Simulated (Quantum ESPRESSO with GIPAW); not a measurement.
**ZnF2: from the crystal structure to its NMR spectrum**

Wanted: NMR shieldings for each site of ZnF2.

**The experiment to be reproduced.** 19F isotropic shift -200.7 ppm, in “NMR parameters in alkali, alkaline earth and rare earth fluorides from first principle calculations” (2011; arXiv:1105.1645), quoting earlier work. Shifts are on the scales named with the reference lines below.

Main program and level: Quantum ESPRESSO with GIPAW 8.0dev (patched build); DFT, PBEsol, plane-wave PAW (pslibrary 1.0.0 recipes), scalar-relativistic, GIPAW; a patched development version of the program.

## (1) Set-up

It takes space group P4_2/mnm (No. 136, tetragonal). Conventional cell: a = 4.705 Å, b = 4.705 Å, c = 3.134 Å, α = 90.00°, β = 90.00°, γ = 90.00°. Zn has 6 F at 2.02 to 2.04 Å nearest. Nearest to F lie 3 Zn at 2.02 to 2.04 Å. Farther neighbours and most contacts between anions are not listed.

Structure file:

```cif
data_structure
_symmetry_space_group_name_H-M 'P4_2/mnm'
_symmetry_Int_Tables_number 136
_cell_length_a 4.7048
_cell_length_b 4.7048
_cell_length_c 3.1338
_cell_angle_alpha 90.000
_cell_angle_beta 90.000
_cell_angle_gamma 90.000
_cell_volume 69.37
loop_
_atom_site_label
_atom_site_type_symbol
_atom_site_symmetry_multiplicity
_atom_site_Wyckoff_symbol
_atom_site_fract_x
_atom_site_fract_y
_atom_site_fract_z
_atom_site_occupancy
Zn1 Zn 2 a 0.50000 0.50000 0.50000 1
F1 F 4 f 0.80368 0.19632 0.50000 1
```

The cell is an entry of the Crystallography Open Database.

This structure had its atoms relaxed beforehand (DFT, PBEsol, plane-wave PAW (pslibrary 1.0.0 recipes), Quantum ESPRESSO with GIPAW), starting from the database entry, since shieldings follow bond lengths closely.

## (2) Self-consistent run

The shielding is a linear response of the occupied states, which this run provides. It is converged far beyond what an energy needs, since the response uses the wavefunctions themselves. No empty states are asked for: the response is solved without them. The mesh has a spacing of 0.29 Å⁻¹ at most. The PAW files were made with ld1.x from the pslibrary 1.0.0 recipes, with GIPAW reconstruction switched on (the recipe of F slightly mended, as the packaged one fails to give a sound file).

scf.in

```
&control
  calculation = 'scf'
  prefix = 'x'
  outdir = './tmp/'
  pseudo_dir = './'
/
&system
  ibrav = 0
  nat = 6
  ntyp = 2
  ecutwfc = 55
  ecutrho = 330
  nbnd = 26
/
&electrons
  conv_thr = 1.0d-10
  mixing_beta = 0.7
  electron_maxstep = 100
/
ATOMIC_SPECIES
  Zn 65.380 Zn.pbesol-dn-kjpaw_psl.1.0.0-gipaw.UPF
  F 18.998 F.pbesol-n-kjpaw_psl.1.0.0-gipaw.UPF
CELL_PARAMETERS angstrom
  4.70480000 0.00000000 0.00000000
  0.00000000 4.70480000 0.00000000
  0.00000000 0.00000000 3.13380000
ATOMIC_POSITIONS crystal
  Zn 0.50000000 0.50000000 0.50000000
  Zn 0.00000000 0.00000000 -0.00000000
  F 0.80367970 0.19632030 0.50000000
  F 0.69632030 0.69632030 0.00000000
  F 0.19632030 0.80367970 0.50000000
  F 0.30367970 0.30367970 0.00000000
K_POINTS automatic
  5 5 7 0 0 0
```

On the command line:

```sh
mpirun -np 4 pw.x -nk 4 -in scf.in > scf.out
```

Output:

```text
using ibrav=0 with symmetry is DISCOURAGED, use correct ibrav instead

     bravais-lattice index     =            0
     lattice parameter (alat)  =       8.8908  a.u.
     unit-cell volume          =     468.1125 (a.u.)^3
     number of atoms/cell      =            6
     number of atomic types    =            2
     number of electrons       =        52.00
     number of Kohn-Sham states=           26
     kinetic-energy cutoff     =      55.0000  Ry
     charge density cutoff     =     330.0000  Ry
     scf convergence threshold =      1.0E-10
     mixing beta               =       0.7000
     number of iterations used =            8  plain     mixing
     Exchange-correlation= SLA-PW-PSX-PSC
                           (   1   4  10   8   0   0   0)
[...]
Zn               12.00    65.38000     Zn( 1.00)
     F                 7.00    18.99800     F ( 1.00)

     16 Sym. Ops., with inversion, found ( 8 have fractional translation)
[...]
number of k points=    24
[...]
Dense  grid:    47287 G-vectors     FFT dimensions: (  54,  54,  36)

     Smooth grid:    25659 G-vectors     FFT dimensions: (  48,  48,  30)

     Check: negative core charge=   -0.000002

     Initial potential from superposition of free atoms

     starting charge      51.9930, renormalised to      52.0000
     Starting wfcs are   34 randomized atomic wfcs

     Self-consistent Calculation

     iteration #  1     ecut=    55.00 Ry     beta= 0.70
     Davidson diagonalization with overlap
     ethr =  1.00E-02,  avg # of iterations =  2.0

     Threshold (ethr) on eigenvalues was too large:
     Diagonalizing with lowered threshold

     Davidson diagonalization with overlap
     ethr =  9.51E-04,  avg # of iterations =  1.0

     total energy              =    -717.10541748 Ry
     estimated scf accuracy    <       0.47246732 Ry

     iteration #  2     ecut=    55.00 Ry     beta= 0.70
     Davidson diagonalization with overlap
     ethr =  9.09E-04,  avg # of iterations =  3.0

     total energy              =    -717.24458252 Ry
     estimated scf accuracy    <       0.29580705 Ry

     iteration #  3     ecut=    55.00 Ry     beta= 0.70
[...]
total energy              =    -717.29259137 Ry
     estimated scf accuracy    <       0.00399402 Ry

[...]
total energy              =    -717.29749562 Ry
[...]
iteration # 13     ecut=    55.00 Ry     beta= 0.70
     Davidson diagonalization with overlap
     ethr =  5.09E-12,  avg # of iterations =  2.4

     total energy              =    -717.29749562 Ry
     estimated scf accuracy    <          1.7E-10 Ry

     iteration # 14     ecut=    55.00 Ry     beta= 0.70
     Davidson diagonalization with overlap
     ethr =  3.36E-13,  avg # of iterations =  4.0

     End of self-consistent calculation
     [one-electron energies left out]

!    total energy              =    -717.29749562 Ry
     total all-electron energy =     -7975.789260 Ry
     estimated scf accuracy    <          6.6E-11 Ry

     The total energy is the sum of the following terms:
     one-electron contribution =    -229.67040307 Ry
     hartree contribution      =     165.85452203 Ry
     xc contribution           =    -131.42039353 Ry
     ewald contribution        =    -293.12375150 Ry
     one-center paw contrib.   =    -228.93746955 Ry

     convergence has been achieved in  14 iterations
[...]
JOB DONE.
```

Run time: 24 s. Hardware: 4 MPI ranks of Arm Neoverse V1, shared host; peak memory 0.61 GiB; 94 s of CPU time.

It converged in 14 cycles to an estimated accuracy of 7e-11 Ry, on 24 irreducible k-points.

## (3) Magnetic response

A uniform field breaks periodicity, so gipaw.x applies it as a wave of small q and takes the limit. It solves for the first-order states, builds the induced current and gets the field at each nucleus by Biot–Savart; the PAW spheres add what the smooth waves miss near the nuclei. pawproj makes the reconstruction use the PAW data sets' own projectors.

nmr.in

```
&inputgipaw
  job = 'nmr'
  prefix = 'x'
  tmp_dir = './tmp/'
  restart_mode = 'from_scratch'
  verbosity = 'low'
  q_gipaw = 0.01
  spline_ps = .true.
  conv_threshold = 1.0d-11
  use_nmr_macroscopic_shape = .false.
  pawproj(1) = .true.
  pawproj(2) = .true.
/
```

On the command line:

```sh
mpirun -np 4 gipaw.x -in nmr.in > nmr.out
```

Output:

```text
[banner, memory and clock lines left out]
[a note of our patched build left out]

     Parallelizing q-star over 1 images

     IMPORTANT: XC functional enforced from input :
     Exchange-correlation= PBESOL
                           (   1   4  10   8   0   0   0)
     Any further DFT definition will be discarded
     Please, verify this is what you really want

     Check: negative core charge=   -0.000002
[...]
alpha_pv=     43.5907 eV

     spline_ps is .false., expect some extrapolation errors

     q-space interpolation up to    66.00 Rydberg

     GIPAW job: nmr
     NMR macroscopic correction: no
[...]
Computing the magnetic susceptibility     isolve=0    ethr=  0.1000E-10
     Starting from scratch
     k-point #    1 of    24      pool #  1    cpu time:       0.9
[...]
End of magnetic susceptibility calculation

     f-sum rule (1st term):
           -34.0501          0.0000          0.0000
             0.0000        -34.0501          0.0000
             0.0000          0.0000        -34.0883

     f-sum rule (2nd term):
            -1.5126          0.0000          0.0000
             0.0000         -1.5126          0.0000
             0.0000          0.0000         -1.4746

     f-sum rule (should be   -35.5528):
           -35.5627          0.0000          0.0000
             0.0000        -35.5627          0.0000
             0.0000          0.0000        -35.5629

[... susceptibilities left out ...]
     Contributions to the NMR chemical shifts: -------------------------------

     Macroscopic shape contribution in ppm:                    0.00
             0.0000          0.0000          0.0000
             0.0000          0.0000          0.0000
             0.0000          0.0000          0.0000

     Core contribution in ppm:

     Atom  1  Zn  pos: (  0.500000  0.500000  0.333043)  core sigma:        2274.59
     Atom  2  Zn  pos: (  0.000000  0.000000  0.000000)  core sigma:        2274.59
     Atom  3  F   pos: (  0.803680  0.196320  0.333043)  core sigma:         305.83
     Atom  4  F   pos: (  0.696320  0.696320  0.000000)  core sigma:         305.83
     Atom  5  F   pos: (  0.196320  0.803680  0.333043)  core sigma:         305.83
     Atom  6  F   pos: (  0.303680  0.303680  0.000000)  core sigma:         305.83

     Bare contribution in ppm:

     Atom  1  Zn  pos: (  0.500000  0.500000  0.333043)  bare sigma:          37.73
[...]
Atom  2  Zn  pos: (  0.000000  0.000000  0.000000)  bare sigma:          37.73
[...]
Atom  3  F   pos: (  0.803680  0.196320  0.333043)  bare sigma:          96.58
[...]
Atom  4  F   pos: (  0.696320  0.696320  0.000000)  bare sigma:          96.58
[...]
Atom  5  F   pos: (  0.196320  0.803680  0.333043)  bare sigma:          96.58
[...]
Atom  6  F   pos: (  0.303680  0.303680  0.000000)  bare sigma:          96.58
[...]
Diamagnetic contribution in ppm:

     Atom  1  Zn  pos: (  0.500000  0.500000  0.333043)  dia sigma:         215.91
[...]
Atom  2  Zn  pos: (  0.000000  0.000000  0.000000)  dia sigma:         215.91
[...]
Atom  3  F   pos: (  0.803680  0.196320  0.333043)  dia sigma:          42.95
[...]
Atom  4  F   pos: (  0.696320  0.696320  0.000000)  dia sigma:          42.95
[...]
Atom  5  F   pos: (  0.196320  0.803680  0.333043)  dia sigma:          42.95
[...]
Atom  6  F   pos: (  0.303680  0.303680  0.000000)  dia sigma:          42.95
[...]
Paramagnetic contribution in ppm:

     Atom  1  Zn  pos: (  0.500000  0.500000  0.333043)  para sigma:         966.44
[...]
Atom  2  Zn  pos: (  0.000000  0.000000  0.000000)  para sigma:         966.44
[...]
Atom  3  F   pos: (  0.803680  0.196320  0.333043)  para sigma:         225.97
[...]
Atom  4  F   pos: (  0.696320  0.696320  0.000000)  para sigma:         225.97
[...]
Atom  5  F   pos: (  0.196320  0.803680  0.333043)  para sigma:         225.97
[...]
Atom  6  F   pos: (  0.303680  0.303680  0.000000)  para sigma:         225.97
[...]
Paramagnetic US occ-occ contribution in ppm:

     Atom  1  Zn  pos: (  0.500000  0.500000  0.333043)  para_oo sigma:          -7.66
[...]
Atom  2  Zn  pos: (  0.000000  0.000000  0.000000)  para_oo sigma:          -7.66
[...]
Atom  3  F   pos: (  0.803680  0.196320  0.333043)  para_oo sigma:          -2.20
[...]
Atom  4  F   pos: (  0.696320  0.696320  0.000000)  para_oo sigma:          -2.20
[...]
Atom  5  F   pos: (  0.196320  0.803680  0.333043)  para_oo sigma:          -2.20
[...]
Atom  6  F   pos: (  0.303680  0.303680  0.000000)  para_oo sigma:          -2.20
[...]
Paramagnetic US L_R Q_R contribution in ppm:

     Atom  1  Zn  pos: (  0.500000  0.500000  0.333043)  para_lq sigma:       -1685.56
[...]
Atom  2  Zn  pos: (  0.000000  0.000000  0.000000)  para_lq sigma:       -1685.56
[...]
Atom  3  F   pos: (  0.803680  0.196320  0.333043)  para_lq sigma:        -330.67
[...]
Atom  4  F   pos: (  0.696320  0.696320  0.000000)  para_lq sigma:        -330.67
[...]
Atom  5  F   pos: (  0.196320  0.803680  0.333043)  para_lq sigma:        -330.67
[...]
Atom  6  F   pos: (  0.303680  0.303680  0.000000)  para_lq sigma:        -330.67
[...]
Total NMR chemical shifts in ppm: ---------------------------------------
     (adopting the Simpson convention for anisotropy and asymmetry)-----------

     Atom  1  Zn  pos: (  0.500000  0.500000  0.333043)  Total sigma:        1801.44
          1776.0092        -13.9460         -0.0000
           -13.9460       1776.0092          0.0000
            -0.0000         -0.0000       1852.2964

     Zn      1    anisotropy:     76.29    eta:    0.5484
[...]
Atom  2  Zn  pos: (  0.000000  0.000000  0.000000)  Total sigma:        1801.44
[... its tensor is left out ...]
     Atom  3  F   pos: (  0.803680  0.196320  0.333043)  Total sigma:         338.44
           337.0265        -29.2435          0.0000
           -29.2435        337.0265          0.0000
             0.0000          0.0000        341.2793

     F       3    anisotropy:    -45.99    eta:    0.8151
[...]
Atom  4  F   pos: (  0.696320  0.696320  0.000000)  Total sigma:         338.44
[... its tensor is left out ...]
     Atom  5  F   pos: (  0.196320  0.803680  0.333043)  Total sigma:         338.44
[... its tensor is left out ...]
     Atom  6  F   pos: (  0.303680  0.303680  0.000000)  Total sigma:         338.44
[... its tensor is left out ...]
```

It took 4.5 min on 4 MPI ranks; peak memory 0.33 GiB.

The f-sum rule is met to 0.010 of 35.6 (0.03 %). Converged shieldings require that this miss be small, but a small miss does not prove them.

From the symmetric part of each tensor, with principal values σ11 ≤ σ22 ≤ σ33: σ_iso is their mean, the span is σ33 − σ11 and the skew 3(σ_iso − σ22)/span. (gipaw.x prints an anisotropy in another convention.)

```csv
site,atom no.,atoms in cell,σ_iso (ppm),span (ppm),skew
Zn,1,2,1801,90,0.38
F,3,4,338.4,58.5,-0.15
```

The macroscopic shape term is switched off. For a spherical sample the valence susceptibility of this run would add about 9 ppm to every site, a rough estimate, since the susceptibility converges slowly and lacks part of the PAW terms. Differences within the crystal don't depend on it, but shieldings of different compounds can't be compared to better than a few ppm without it.

In this run the largest span is that of Zn (site symmetry mmm), with principal values 1762, 1790 and 1852 ppm.

67Zn also has a quadrupolar coupling here. It is not given: on PAW files the efg job of this gipaw.x leaves out the augmentation charge of neighbouring atoms and can miss by tens of per cent.

## (4) From shieldings to shifts

A shielding is counted from the bare nucleus and a shift from a reference compound, with the opposite sign. A fitted line does better than one reference, as its slope takes up part of the functional's error.

To turn shieldings into shifts, lines fitted to measured solids are used. 19F: δ = (90.2 − σ) / 1.263, zero at CFCl3, fitted to 13 measured values, from BaF2, BaLiF3, CdF2, InF3, K3YF6, KF, LiF, MgF2 and NaF and others, with a scatter of 7.2 ppm r.m.s. (this compound left out) (CaF2 and ScF3 fall off this line, as semilocal functionals put their cations' empty d or f shells too low, and are left out), on σ without the shape term. Kinds of site that fitted badly were split off after the misses were seen, so the scatter is that of the points kept.

Covalently bonded atoms count as neighbours within 1.18 times the sum of their radii. Otherwise a cation's neighbours lie within 1.2 times its shortest bond (1.3 for large cations, each anion's radius taken off where they differ), and an anion's are the cations that count it.

| site | atom no. | atoms in cell | surroundings | bonds (Å) | δ_iso (ppm) |
| --- | --- | --- | --- | --- | --- |
| Zn | 1 | 2 | ZnF6 | 2.02 to 2.04 | - |
| F | 3 | 4 | bound to Zn3 | 2.02 to 2.04 | -196.6 |

Simulated spectrum, 19F MAS at 62.5 kHz, 11.7 T (468.9 MHz), lines broadened by 2 ppm; rigid lattice, with dipolar and J couplings left out: a single narrow line at -196.6 ppm.

## (5) Comparison with the measured values

```csv
quantity,site,measured,calculated,difference
19F isotropic shift (ppm),F,-200.7,-196.6,+4.1
```

## (6) Results

```yaml
19f_shift: -196.6 ppm
67zn_shielding_without_shape_term: 1801 ppm
```

19F has one site (bound to Zn3), with isotropic shift -196.6 ppm. Verdict on the shifts: 19F good, missed by 4.2 ppm at most, within the scatter of its line. No sound run at another cutoff or mesh is at hand, so convergence rests on the f-sum rule and on experience with these files. This build of gipaw.x prints that it is not audited and that its numbers are no references by themselves. It also reports spline_ps as false although the input sets it; why was not traced.

[Banner, clock, file and message-heading lines were taken out of the pw.x and gipaw.x logs.]

[Logs are printed without paths, hosts, clocks, repeated set-up lines and the standing remarks that a program may print on its own settings, such as how far it seeks lower states.]

[Hosts, paths, dates, database ids (printed as entryN), source tags and the programs' standing remarks are cut or masked in the printed files.]

[Where no reference line passes its bar on scatter, no shift is given, so a measured shift of this compound may stand uncompared.]
